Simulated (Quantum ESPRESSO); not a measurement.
# Li2O (Fm-3m): from the cell to the phonon bands, part 4 of 6

How does Li2O (Fm-3m) vibrate, and is this structure a minimum?

Quantum ESPRESSO 7.5; DFT PBE, scalar-relativistic, plane waves, PseudoDojo norm-conserving pseudopotentials.

So far. Step 8 (Sums over the zone): At 300 K the heat capacity has reached 71 % of the Dulong-Petit value. Step 9 (Modes with the sum rule): The rule moves no optical mode by more than 0.2 cm⁻¹.

## 13. Sum rules set otherwise (asr crystal)

The rule can be imposed in more than one way; the choices should agree where the raw error is small.

Contents of dynmat.in:

```
 &input
    fildyn='x.dyn1',
    asr='crystal',
    fileig='dynmat.eig',
    lperm=.true.,
 /
```

Launch:

```
dynmat.x -in dynmat.in > dynmat.out
```

Log:

```text
[banner, memory and clock lines left out]
Program DYNMAT v.7.5

     Reading Dynamical Matrix from file x.dyn1
     ...Force constants read
     ...epsilon and Z* read
     Acoustic Sum Rule: || Z*(ASR) - Z*(orig)|| =    2.689674E-04
     Acoustic Sum Rule: ||dyn(ASR) - dyn(orig)||=    2.830295E-04
     A direction for q was not specified:TO-LO splitting will be absent

     Polarizability (A^3 units)
     multiply by 0.611863 for Clausius-Mossotti correction
         3.739405   -0.000000   -0.000000
        -0.000000    3.739405   -0.000000
         0.000000   -0.000000    3.739405

     IR activities are in (D/A)^2/amu units

# mode   [cm-1]    [THz]      IR
    1     -0.00   -0.0000    0.0000
    2      0.00    0.0000    0.0000
    3      0.00    0.0000    0.0000
    4    425.91   12.7686   10.1932
    5    425.91   12.7686   10.1932
    6    425.91   12.7686   10.1932
    7    521.65   15.6386    0.0000
    8    521.65   15.6386    0.0000
    9    521.65   15.6386    0.0000

Electronic dielectric permittivity tensor (relative, adimensional)
         2.903055   -0.000000   -0.000000
        -0.000000    2.903055   -0.000000
         0.000000   -0.000000    2.903055

 ... with zone-center polar mode contributions
         7.756600   -0.000000   -0.000000
        -0.000000    7.756600   -0.000000
        -0.000000   -0.000000    7.756600

[end of the log left out, with the tail of the file of modes that dynmat.x writes under the same name]
```

The job ended after 0.45 s (1 thread of Arm Neoverse V1, shared host).

Read from the output:

```yaml
highest_optical_zone_centre_mode_no_lo_to_term: 521.6 cm⁻¹
lowest_optical_zone_centre_mode: 425.9 cm⁻¹
mean_static_dielectric_constant: 7.757
```

Zone-centre frequencies as printed; negative means imaginary. Modes:

```tsv
mode	frequency (cm⁻¹)
1	0
2	0
3	0
4	425.9
5	425.9
6	425.9
7	521.6
8	521.6
9	521.6
```

Against the first rule no mode moves by more than 0.2 cm⁻¹.

## 14. The LO-TO splitting (1 0 0)

A longitudinal polar mode sets up a macroscopic field that stiffens it; the term hangs on the direction from which q goes to zero.

Contents of dynmat.in:

```
 &input
    fildyn='x.dyn1',
    asr='simple',
    fileig='dynmat.eig',
    q(1)=1.0,
    q(2)=0.0,
    q(3)=0.0,
 /
```

Launch:

```
dynmat.x -in dynmat.in > dynmat.out
```

Log:

```text
[banner, memory and clock lines left out]
Program DYNMAT v.7.5

     Reading Dynamical Matrix from file x.dyn1
     ...Force constants read
     ...epsilon and Z* read

     Polarizability (A^3 units)
     multiply by 0.611863 for Clausius-Mossotti correction
         3.739405   -0.000000   -0.000000
        -0.000000    3.739405   -0.000000
         0.000000   -0.000000    3.739405

     IR activities are in (D/A)^2/amu units

# mode   [cm-1]    [THz]      IR
    1     -0.00   -0.0000    0.0000
    2     -0.00   -0.0000    0.0000
    3     -0.00   -0.0000    0.0000
    4    425.79   12.7648   10.1932
    5    425.79   12.7648   10.1932
    6    521.78   15.6425    0.0000
    7    521.78   15.6425    0.0000
    8    521.78   15.6425    0.0000
    9    696.12   20.8691   10.1932

[end of the log left out, with the tail of the file of modes that dynmat.x writes under the same name]
```

Wall time 0.45 s (1 thread).

Numbers from this step:

```
highest mode moved by the LO-TO term : 696.1 cm⁻¹
```

Zone-centre frequencies as printed; negative means imaginary. Modes:

```tsv
mode	frequency (cm⁻¹)
1	0
2	0
3	0
4	425.8
5	425.8
6	521.8
7	521.8
8	521.8
9	696.1
```

The field moves one mode, from 426 to 696 cm⁻¹; the others stay.

## 15. The dispersion under another sum rule (asr no)

The sum rule corrects the force constants themselves, so it can shift branches at any wavevector, low ones most.

Contents of matdyn.in:

```
 &input
    asr='no',
    flfrc='x.fc',
    flfrq='x.freq',
    flvec='x.modes',
    q_in_band_form=.true.,
    q_in_cryst_coord=.true.,
 /
8
  0.0000000   0.0000000   0.0000000   8  ! GAMMA
  0.0000000   0.5000000   0.5000000   8  ! X
  0.0000000   0.6250000   0.3750000   1  ! U
 -0.3750000   0.3750000  -0.0000000   8  ! K
  0.0000000   0.0000000   0.0000000   8  ! GAMMA
  0.0000000   0.5000000  -0.0000000   8  ! L
 -0.2500000   0.5000000   0.2500000   8  ! W
  0.0000000   0.5000000   0.5000000   1  ! X
```

Launch:

```
matdyn.x -in matdyn.in > matdyn.out
```

Log:

```text
[banner, memory and clock lines left out]
Program MATDYN v.7.5

 mass for atomic type   1 not given; uses mass from file x.fc
 mass for atomic type   2 not given; uses mass from file x.fc
```

Run time: 0.5 s. Hardware: 1 thread.

Read from the output:

```yaml
lowest_frequency_on_the_path: 3.482 cm⁻¹
```

Matdyn.x, sum rule no. Phonon branches along the path, in cm⁻¹:

```tsv
point	branch 1	branch 2	branch 3	branch 4	branch 5	branch 6	branch 7	branch 8	branch 9
Γ	4	4	4	426	426	522	522	522	696
halfway	174	174	328	400	400	401	550	550	703
X	218	263	263	358	358	462	576	576	716
halfway	221	277	282	354	372	456	568	575	704
U	230	313	329	340	398	441	547	576	673
jump to K	230	313	329	340	398	441	547	576	673
halfway	185	235	307	402	454	455	481	560	652
Γ	4	4	4	426	426	522	522	522	696
halfway	184	184	259	428	428	500	500	522	655
L	276	276	397	442	442	456	456	557	559
halfway	289	298	334	373	422	458	482	592	621
W	236	247	364	412	412	453	453	628	650
halfway	225	257	328	361	376	450	543	592	692
X	218	263	263	358	358	462	576	576	716
```

The phonon branches as a text plot (rows in cm⁻¹):

```
    701 |****************            ****                    ****
    672 |                **      ****    ***                *
    642 |                  ******           ***        *****
    612 |                                      *     ***** **
    583 |         **************                *   ***      ****
    553 |    *****      ***     ***             *****        ***
    523 |****              *       *************
    494 |  **               **  *****       ***     ***     *
    464 |    *     ******     ***              ************* ****
    434 |**       *      ******* ***********************   **
    404 |  *****         ************            *  *   *****
    375 |       ***** ***  ***                  * ******  ******
    345 |       **   *******  **               *     *****    ***
    315 |     **         *****  *            **      *       **
    286 |         *    **     **                 *******       *
    256 |    *     ****          **         *  **       *********
    226 |         ***************            **          ********
    197 |       **              ***        **
    167 |  ** **                   **
    137 |    *                   ****    ***
    107 |                          **    **
     78 | ***                        *  *
     48 | *                          *  *
     18 |*                            **
         Γ           X  U|K            Γ         L        W     X
```

At the labelled points the branches move by no more than 3.6 cm⁻¹.

## 16. Self-consistent run for the response, volume × 0.97

Bonds stiffen under compression, so frequencies follow the volume; the atoms are not relaxed anew.

Contents of scf.in:

```
 &control
    calculation='scf',
    prefix='x',
    outdir='./tmp',
    pseudo_dir='./pseudo',
    tprnfor=.true.,
    tstress=.true.,
 /
 &system
    ibrav=0,
    nat=3,
    ntyp=2,
    ecutwfc=92.0,
    occupations='fixed',
    nbnd=8,
 /
 &electrons
    conv_thr=1.0d-12,
    mixing_beta=0.7,
    electron_maxstep=100,
 /
ATOMIC_SPECIES
 Li      6.9400  Li.upf
 O      15.9990  O.upf
CELL_PARAMETERS angstrom
    -2.287885469    0.000000000    2.287885469
     0.000000000    2.287885469    2.287885469
    -2.287885469    2.287885469    0.000000000
ATOMIC_POSITIONS crystal
 Li     0.750000000   0.750000000   0.750000000
 Li     0.250000000   0.250000000   0.250000000
 O      0.000000000   0.000000000   0.000000000
K_POINTS automatic
 8 8 8 0 0 0
```

Launch:

```
OMP_NUM_THREADS=1 mpirun -n 4 pw.x -nk 4 -in scf.in > scf.out
```

Log:

```text
[banners, grids, parts of the stress and lines that vanish by symmetry left out]
[banner, memory and clock lines left out]
Program PWSCF v.7.5

[...]
kinetic-energy cutoff     =      92.0000  Ry
     charge density cutoff     =     368.0000  Ry
     scf convergence threshold =      1.0E-12
[...]
Exchange-correlation= PBE
                           (   1   4   3   4   0   0   0)
[...]
48 Sym. Ops., with inversion, found
[...]
number of k points=    29
[...]
End of self-consistent calculation
[...]
highest occupied, lowest unoccupied level (ev):     2.9951    8.0586
!    total energy              =     -62.13865107 Ry
[...]
convergence has been achieved in  13 iterations
[...]
atom    1 type  1   force =    -0.00000000    0.00000000   -0.00000000
     atom    2 type  1   force =     0.00000000   -0.00000000    0.00000000
     atom    3 type  2   force =    -0.00000000    0.00000000   -0.00000000
     Total force =     0.000000     Total SCF correction =     0.000000
[...]
total   stress  (Ry/bohr**3)                   (kbar)     P=       25.73
[...]
XML data file, charge density, pseudopotentials, collected wavefunctions
```

Wall time 4.6 s (4 MPI ranks); 18 s of CPU time.

This step gave:

```yaml
volume_per_atom: 7.984 Å³
pressure: 2.573 GPa
gap_on_the_k_mesh: 5.064 eV
```

(Part 4 of 6 ends here.)

[Host names and launcher messages were left out of these logs when they were recorded.]

[Logs are printed without paths, hosts, clocks, repeated set-up lines and the standing remarks that a program may print on its own settings, such as how far it seeks lower states.]

[Hosts, paths, dates, database ids (printed as entryN), source tags and the programs' standing remarks are cut or masked in the printed files.]
